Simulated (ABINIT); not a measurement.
**SnS2 (Berndtite-2T): a self-consistent loop beyond G0W0, cycle by cycle**

Wanted: G0W0 and self-consistent gaps of SnS2 (Berndtite-2T), with the cost of the cycles.

Method: LDA and many-body steps on it, plane waves, in ABINIT 10.8.3.

Report form: the programs' logs are mostly left out.

The database entry behind the starting cell differs from later determinations by our own check (c about 0.5 % short), so it need not match the best structure at ambient conditions.

## (1) The structure

It takes space group P-3m1 (No. 164, trigonal). Conventional cell: a = 3.639 Å, b = 3.639 Å, c = 5.868 Å, α = 90.00°, β = 90.00°, γ = 120.00°. Sn has 6 S at 2.56 Å nearest. Nearest to S lie 3 Sn at 2.56 Å. Farther neighbours and most contacts between anions are not listed.

The cell and positions come from the Crystallography Open Database and are kept as given unless a step says otherwise.

## (2) Empty states on the mesh, 3×3×2 mesh, 242 bands

This step: ABINIT 10.8.3; DFT, LDA, plane waves, norm-conserving pseudopotentials.

The sums over transitions need many empty states on a uniform mesh; this step solves for them.

File run.abi:

```
acell 3*1.0 Angstrom
rprim 
  3.639000000016 -0.000000000004 0.000000000000
  -1.819500000005 3.151466444388 0.000000000000
  0.000000000000 0.000000000000 5.868000000000
ntypat 2
znucl 50 16
natom 3
typat 1 2 2
xred 
  0.000000000000 0.000000000000 0.000000000000
  0.333333333333 0.666666666667 0.250000000000
  0.666666666667 0.333333333333 0.750000000000
pp_dirpath "pseudos"
pseudos "Sn.upf, S.upf"
ecut 38
ngkpt 3 3 2
nshiftk 1
shiftk 0 0 0
kptopt 1
chksymbreak 0
iscf -2
irdden 1
istwfk *1
nband 242
nbdbuf 22
tolwfr 1e-09
nstep 60
prtvol 0
indata_prefix "in"
outdata_prefix "out"
tmpdata_prefix "tmp"
```

The run is started by

```console
> OMP_NUM_THREADS=1 mpirun -n 4 abinit run.abi > log
```

It took 84 s on 4 MPI ranks of Arm Neoverse V2, shared host; peak memory 0.43 GiB.

Numbers from this step:

```
gap                                                           : 1.718 eV
k of the valence top                                          : 0, 0, 0
k of the conduction bottom                                    : 0, 0, 0
least direct gap                                              : 1.718 eV
k points computed                                             : 6
lowest point of the top converged band, above the valence top : 110.1329 eV
```

On this mesh the gap is 1.718 eV.

The density comes from a self-consistent run that is not shown.

## (3) Screening, 3×3×2 mesh, 220 bands, screening to 179.6 eV

The RPA dielectric matrix is built and inverted for each q.

This step: RPA screening on LDA, plane waves, norm-conserving pseudopotentials.

run.abi: that of step 2 with these lines changed.

```diff
@@ -21,10 +21,11 @@
 chksymbreak 0
-iscf -2
-irdden 1
 istwfk *1
-nband 242
-nbdbuf 22
-tolwfr 1e-09
-nstep 60
-prtvol 0
+occopt 1
+irdwfk 1
+optdriver 3
+nband 220
+ecuteps 6.6
+inclvkb 2
+awtr 1
+symchi 1
 indata_prefix "in"
```

Run time: 40 s. Hardware: 4 MPI ranks; peak memory 1.1 GiB; 2.7 min of CPU time.

This step gave:

| Quantity | Value |
| --- | --- |
| ε∞ with local fields, on this mesh, along the program's q direction | 12.77 |
| the same without local fields | 14.75 |
| plasma frequency | 26.39 eV |
| plane waves in the screening matrix | 373 |

Local fields lower ε∞ by 13 %. On a Γ-centred mesh this coarse the value itself is usually too large, while a short band sum pulls it down.

## (4) G0W0

The self-energy is evaluated for the states that the input lists, and the levels follow from it, in one-shot runs by the linearised quasiparticle equation.

This step: G0W0 on LDA, plane waves, norm-conserving pseudopotentials.

run.abi: that of step 3 with these lines changed.

```diff
@@ -24,8 +24,17 @@
 irdwfk 1
-optdriver 3
+optdriver 4
 nband 220
+gwcalctyp 0
+ecutsigx 38
+symsigma 1
+nkptgw 2
+kptgw 
+  0.0000000000 0.0000000000 0.0000000000
+  0.0000000000 0.0000000000 0.5000000000
+bdgw 
+  15 19
+  16 19
 ecuteps 6.6
-inclvkb 2
-awtr 1
-symchi 1
+irdscr 1
+ppmodel 1
 indata_prefix "in"
```

Wall time 18 s (4 MPI ranks); peak memory 1.1 GiB; 73 s of CPU time.

Numbers from this step:

* G0W0 gap on the points computed: 2.855 eV
* starting gap on the mesh: 1.718 eV
* k of the valence top: 0, 0, 0
* k of the conduction bottom: 0, 0, 0
* Z at the valence top: 0.769
* Z at the conduction bottom: 0.794
* least direct G0W0 gap on the computed points: 2.855 eV

The gap on the mesh goes from 1.72 eV to 2.86 eV, a correction of +1.14 eV.

## (5) evGW0, cycle 1

This step: evGW0 on LDA, plane waves, norm-conserving pseudopotentials.

run.abi: that of step 4 with these lines changed.

```diff
@@ -26,12 +26,20 @@
 nband 220
-gwcalctyp 0
+gwcalctyp 10
 ecutsigx 38
 symsigma 1
-nkptgw 2
+nkptgw 6
 kptgw 
   0.0000000000 0.0000000000 0.0000000000
+  0.3333333333 0.0000000000 0.0000000000
+  0.3333333333 0.3333333333 0.0000000000
   0.0000000000 0.0000000000 0.5000000000
+  0.3333333333 0.0000000000 0.5000000000
+  0.3333333333 0.3333333333 0.5000000000
 bdgw 
-  15 19
-  16 19
+  12 21
+  12 21
+  12 21
+  12 21
+  12 21
+  12 21
 ecuteps 6.6
```

Run time: 2.6 min. Hardware: 4 MPI ranks; peak memory 1.3 GiB; 10 min of CPU time.

Numbers from this step:

| Property | Result |
| --- | --- |
| quasiparticle gap on the mesh | 3.111 eV |
| gap of the density functional on the mesh | 1.718 eV |
| k of the valence top | 0, 0, 0 |
| k of the conduction bottom | 0.3333, 0, 0.5 |
| Z at the valence top | 0.769 |
| Z at the conduction bottom | 0.792 |
| least direct quasiparticle gap on the computed points | 3.175 eV |

Against G0W0 in ABINIT (3×3×2 mesh, 220 bands, screening to 179.6 eV, Godby-Needs plasmon pole), the gap moves by +0.256 eV. This first cycle still uses the starting levels; it takes the full correction, at all points of the mesh, and its linearised value is 2.805 eV, which differs from the one-shot value, so the two runs differ in points or set-up as well.

## (6) evGW0, cycle 2

The corrected levels of the last cycle go back in.

run.abi: that of step 5 with these lines changed.

```diff
@@ -47,2 +47,3 @@
 ppmodel 1
+irdqps 1
 indata_prefix "in"
```

The job ended after 2.6 min (4 MPI ranks; peak memory 1.3 GiB).

This step gave:

| Property | Result |
| --- | --- |
| quasiparticle gap on the mesh | 2.909 eV |
| gap of the density functional on the mesh | 1.718 eV |
| k of the valence top | 0, 0, 0 |
| k of the conduction bottom | 0.3333, 0, 0.5 |
| least direct quasiparticle gap on the computed points | 2.969 eV |

Against the cycle before, the gap moves by −0.202 eV.

## (7) evGW0, cycle 3

run.abi is that of step 6.

Elapsed: 2.6 min, on 4 MPI ranks; peak memory 1.3 GiB.

Numbers from this step:

- quasiparticle gap on the mesh: 2.938 eV
- gap of the density functional on the mesh: 1.718 eV
- k of the valence top: 0, 0, 0
- k of the conduction bottom: 0.3333, 0, 0.5
- least direct quasiparticle gap on the computed points: 2.999 eV

Against the cycle before, the gap moves by +0.029 eV.

## (8) evGW0, cycle 4

run.abi is that of step 7.

It took 2.6 min on 4 MPI ranks; peak memory 1.3 GiB; 10 min of CPU time.

This step gave:

| Property | Result |
| --- | --- |
| quasiparticle gap on the mesh | 2.934 eV |
| gap of the density functional on the mesh | 1.718 eV |
| k of the valence top | 0, 0, 0 |
| k of the conduction bottom | 0.3333, 0, 0.5 |
| least direct quasiparticle gap on the computed points | 2.995 eV |

Against the cycle before, the gap moves by −0.004 eV.

## (9) Screening, 3×3×2 mesh, 220 bands, screening to 179.6 eV

This step: RPA screening on LDA, plane waves, norm-conserving pseudopotentials.

File run.abi:

```
acell 3*1.0 Angstrom
rprim 
  3.639000000016 -0.000000000004 0.000000000000
  -1.819500000005 3.151466444388 0.000000000000
  0.000000000000 0.000000000000 5.868000000000
ntypat 2
znucl 50 16
natom 3
typat 1 2 2
xred 
  0.000000000000 0.000000000000 0.000000000000
  0.333333333333 0.666666666667 0.250000000000
  0.666666666667 0.333333333333 0.750000000000
pp_dirpath "pseudos"
pseudos "Sn.upf, S.upf"
ecut 38
ngkpt 3 3 2
nshiftk 1
shiftk 0 0 0
kptopt 1
chksymbreak 0
istwfk *1
occopt 1
irdwfk 1
optdriver 3
nband 220
ecuteps 6.6
inclvkb 2
awtr 1
symchi 1
gwcalctyp 10
mbpt_sciss 1.212 eV
nqptdm 1
qptdm 
  0 0 0
indata_prefix "in"
outdata_prefix "out"
tmpdata_prefix "tmp"
```

It took 15 s on 4 MPI ranks; peak memory 1.1 GiB; 60 s of CPU time.

This step gave:

```yaml
eps_infinity_with_local_fields_on_this_mesh_along_the_program_s_q_direction: 9.984
the_same_without_local_fields: 11.36
plasma_frequency: 26.39 eV
plane_waves_in_the_screening_matrix: 373
```

This screening uses the functional's bands under a rigid shift, the mean opening of the cycle before.

## (10) Screening, 3×3×2 mesh, 220 bands, screening to 179.6 eV

This step: RPA screening on LDA from quasiparticle energies, plane waves, norm-conserving pseudopotentials.

run.abi: that of step 9 with these lines changed.

```diff
@@ -30,7 +30,11 @@
 symchi 1
+irdqps 1
 gwcalctyp 10
-mbpt_sciss 1.212 eV
-nqptdm 1
+nqptdm 5
 qptdm 
-  0 0 0
+  0.3333333333 0.0000000000 0.0000000000
+  0.3333333333 0.3333333333 0.0000000000
+  0.0000000000 0.0000000000 0.5000000000
+  0.3333333333 0.0000000000 0.5000000000
+  0.3333333333 0.3333333333 0.5000000000
 indata_prefix "in"
```

File mrgscr.stdin:

```
2
merged
q0_SCR
out_SCR
1
```

The run is started by

```console
> OMP_NUM_THREADS=1 mpirun -n 4 abinit run.abi > log; mrgscr < mrgscr.stdin
```

Run time: 28 s. Hardware: 4 MPI ranks; peak memory 1.1 GiB; 1.9 min of CPU time.

This step gave:

- plasma frequency: 26.39 eV
- plane waves in the screening matrix: 373

This screening reads the quasiparticle levels of the cycle before.

## (11) evGW, cycle 1

This step: evGW on LDA, plane waves, norm-conserving pseudopotentials.

run.abi: that of step 10 with these lines changed.

```diff
@@ -24,12 +24,10 @@
 irdwfk 1
-optdriver 3
+optdriver 4
 nband 220
-ecuteps 6.6
-inclvkb 2
-awtr 1
-symchi 1
-irdqps 1
 gwcalctyp 10
-nqptdm 5
-qptdm 
+ecutsigx 38
+symsigma 1
+nkptgw 6
+kptgw 
+  0.0000000000 0.0000000000 0.0000000000
   0.3333333333 0.0000000000 0.0000000000
@@ -39,2 +37,13 @@
   0.3333333333 0.3333333333 0.5000000000
+bdgw 
+  12 21
+  12 21
+  12 21
+  12 21
+  12 21
+  12 21
+ecuteps 6.6
+irdscr 1
+ppmodel 1
+irdqps 1
 indata_prefix "in"
```

The run is started by

```console
> OMP_NUM_THREADS=1 mpirun -n 4 abinit run.abi > log
```

Wall time 2.6 min (4 MPI ranks); peak memory 1.3 GiB.

Numbers from this step:

* quasiparticle gap on the mesh: 3.104 eV
* gap of the density functional on the mesh: 1.718 eV
* k of the valence top: 0, 0, 0
* k of the conduction bottom: 0.3333, 0, 0.5
* least direct quasiparticle gap on the computed points: 3.17 eV

Against G0W0 in ABINIT (3×3×2 mesh, 220 bands, screening to 179.6 eV, Godby-Needs plasmon pole), the gap moves by +0.249 eV.

## (12) Screening, 3×3×2 mesh, 220 bands, screening to 179.6 eV

This step: RPA screening on LDA, plane waves, norm-conserving pseudopotentials.

File run.abi:

```
acell 3*1.0 Angstrom
rprim 
  3.639000000016 -0.000000000004 0.000000000000
  -1.819500000005 3.151466444388 0.000000000000
  0.000000000000 0.000000000000 5.868000000000
ntypat 2
znucl 50 16
natom 3
typat 1 2 2
xred 
  0.000000000000 0.000000000000 0.000000000000
  0.333333333333 0.666666666667 0.250000000000
  0.666666666667 0.333333333333 0.750000000000
pp_dirpath "pseudos"
pseudos "Sn.upf, S.upf"
ecut 38
ngkpt 3 3 2
nshiftk 1
shiftk 0 0 0
kptopt 1
chksymbreak 0
istwfk *1
occopt 1
irdwfk 1
optdriver 3
nband 220
ecuteps 6.6
inclvkb 2
awtr 1
symchi 1
gwcalctyp 10
mbpt_sciss 1.389 eV
nqptdm 1
qptdm 
  0 0 0
indata_prefix "in"
outdata_prefix "out"
tmpdata_prefix "tmp"
```

Wall time 15 s (4 MPI ranks); peak memory 1.1 GiB.

This step gave:

```
ε∞ with local fields, on this mesh, along the program's q direction : 9.698
the same without local fields                                       : 11.01
plasma frequency                                                    : 26.39 eV
plane waves in the screening matrix                                 : 373
```

This screening uses the functional's bands under a rigid shift, the mean opening of the cycle before.

## (13) Screening, 3×3×2 mesh, 220 bands, screening to 179.6 eV

This step: RPA screening on LDA from quasiparticle energies, plane waves, norm-conserving pseudopotentials.

run.abi: that of step 12 with these lines changed.

```diff
@@ -30,7 +30,11 @@
 symchi 1
+irdqps 1
 gwcalctyp 10
-mbpt_sciss 1.389 eV
-nqptdm 1
+nqptdm 5
 qptdm 
-  0 0 0
+  0.3333333333 0.0000000000 0.0000000000
+  0.3333333333 0.3333333333 0.0000000000
+  0.0000000000 0.0000000000 0.5000000000
+  0.3333333333 0.0000000000 0.5000000000
+  0.3333333333 0.3333333333 0.5000000000
 indata_prefix "in"
```

mrgscr.stdin is that of step 10.

The run is started by

```console
> OMP_NUM_THREADS=1 mpirun -n 4 abinit run.abi > log; mrgscr < mrgscr.stdin
```

Run time: 29 s. Hardware: 4 MPI ranks; peak memory 1.1 GiB.

Numbers from this step:

```
plasma frequency                    : 26.39 eV
plane waves in the screening matrix : 373
```

This screening reads the quasiparticle levels of the cycle before.

## (14) evGW, cycle 2

This step: evGW on LDA, plane waves, norm-conserving pseudopotentials.

run.abi: that of step 13 with these lines changed.

```diff
@@ -24,12 +24,10 @@
 irdwfk 1
-optdriver 3
+optdriver 4
 nband 220
-ecuteps 6.6
-inclvkb 2
-awtr 1
-symchi 1
-irdqps 1
 gwcalctyp 10
-nqptdm 5
-qptdm 
+ecutsigx 38
+symsigma 1
+nkptgw 6
+kptgw 
+  0.0000000000 0.0000000000 0.0000000000
   0.3333333333 0.0000000000 0.0000000000
@@ -39,2 +37,13 @@
   0.3333333333 0.3333333333 0.5000000000
+bdgw 
+  12 21
+  12 21
+  12 21
+  12 21
+  12 21
+  12 21
+ecuteps 6.6
+irdscr 1
+ppmodel 1
+irdqps 1
 indata_prefix "in"
```

The run is started by

```console
> OMP_NUM_THREADS=1 mpirun -n 4 abinit run.abi > log
```

The job ended after 2.6 min (4 MPI ranks; peak memory 1.3 GiB; 10 min of CPU time).

This step gave:

```
quasiparticle gap on the mesh                         : 3.108 eV
gap of the density functional on the mesh             : 1.718 eV
k of the valence top                                  : 0, 0, 0
k of the conduction bottom                            : 0.3333, 0, 0.5
least direct quasiparticle gap on the computed points : 3.176 eV
```

Against the cycle before, the gap moves by +0.004 eV.

## (15) The runs together

Times are wall times on 4 MPI ranks of Arm Neoverse V2, shared host, good to a factor of about two. A run's time includes the screening step that it read.

| run | mesh | bands | screening cutoff (eV) | DFT gap (eV) | gap on the mesh (eV) | direct (eV) | ε∞ used | time |
| --- | --- | --- | --- | --- | --- | --- | --- | --- |
| G0W0 | 3×3×2 | 220 | 179.6 | 1.718 | 2.855 | 2.855 | 12.77 | 59 s |
| evGW0, cycle 1 | 3×3×2 | 220 | 179.6 | 1.718 | 3.111 | 3.175 | 12.77 | 3.3 min |
| evGW0, cycle 2 | 3×3×2 | 220 | 179.6 | 1.718 | 2.909 | 2.969 | 12.77 | 3.3 min |
| evGW0, cycle 3 | 3×3×2 | 220 | 179.6 | 1.718 | 2.938 | 2.999 | 12.77 | 3.3 min |
| evGW0, cycle 4 | 3×3×2 | 220 | 179.6 | 1.718 | 2.934 | 2.995 | 12.77 | 3.3 min |
| evGW, cycle 1 | 3×3×2 | 220 | 179.6 | 1.718 | 3.104 | 3.170 | 9.98 | 3.3 min |
| evGW, cycle 2 | 3×3×2 | 220 | 179.6 | 1.718 | 3.108 | 3.176 | 9.70 | 3.3 min |

## (16) What came out

```json
{"G0W0": "2.855 eV", "evGW0, cycle 1": "3.111 eV", "evGW0, cycle 2": "2.909 eV", "evGW0, cycle 3": "2.938 eV", "evGW0, cycle 4": "2.934 eV", "evGW, cycle 1": "3.104 eV", "evGW, cycle 2": "3.108 eV", "known limits": "not at the basis limit; no spin-orbit coupling; coarse k mesh"}
```

In words: Only the bands that the input lists are updated; the others, empty or deep, keep the functional's energies or take a rigid shift. The evGW loop starts from the last levels of evGW0, so its cycles and time come on top of those. evGW0 ends at 2.93 eV, +0.08 eV from G0W0, after 4 cycles that took 10 min beside the first screening; the last moved the gap by 0.004 eV. evGW ends at 3.11 eV, +0.25 eV from G0W0, after 2 cycles that took 6.7 min beside the first screening; the last moved the gap by 0.004 eV. The first cycle of evGW0 takes the full correction, without the factor Z, so it overshoots the one-shot value. Bands and cutoff are finite, so the gap is not at the basis limit. The miss can reach some tenths of an eV and take either sign; the mesh is an error of its own. A denser mesh or path gives a starting gap of 1.23 eV: the GW mesh misses a band edge, so its gaps are not the fundamental one. The 3×3×2 mesh is coarse for this cell, which bears on the long-range parts of exchange and screening. In the updated screening the q = 0 part is built from Kohn-Sham bands under a rigid shift, the other q from the quasiparticle levels. The many-body steps are scalar-relativistic: spin-orbit coupling is not in them.

[Paths, hosts, dates, memory and timing lines, banners, echoed tables and standing remarks are left out of the program output.]

[Logs are printed without paths, hosts, clocks, repeated set-up lines and the standing remarks that a program may print on its own settings, such as how far it seeks lower states.]

[Runs of the session that timed out or met a known fault of the program may be left out.]

[Hosts, paths, dates, database ids (printed as entryN), source tags and the programs' standing remarks are cut or masked in the printed files.]

[G0W0 gaps are taken among the corrected bands and points alone; a level outside them can change the order at an edge.]

[Where the unnamed code stands beside ABINIT at settings called matched, ABINIT's density can come from a denser mesh and the files from another edition; pairs whose starting gaps differed by over 0.03 eV were left out, so agreement reads better than it is.]
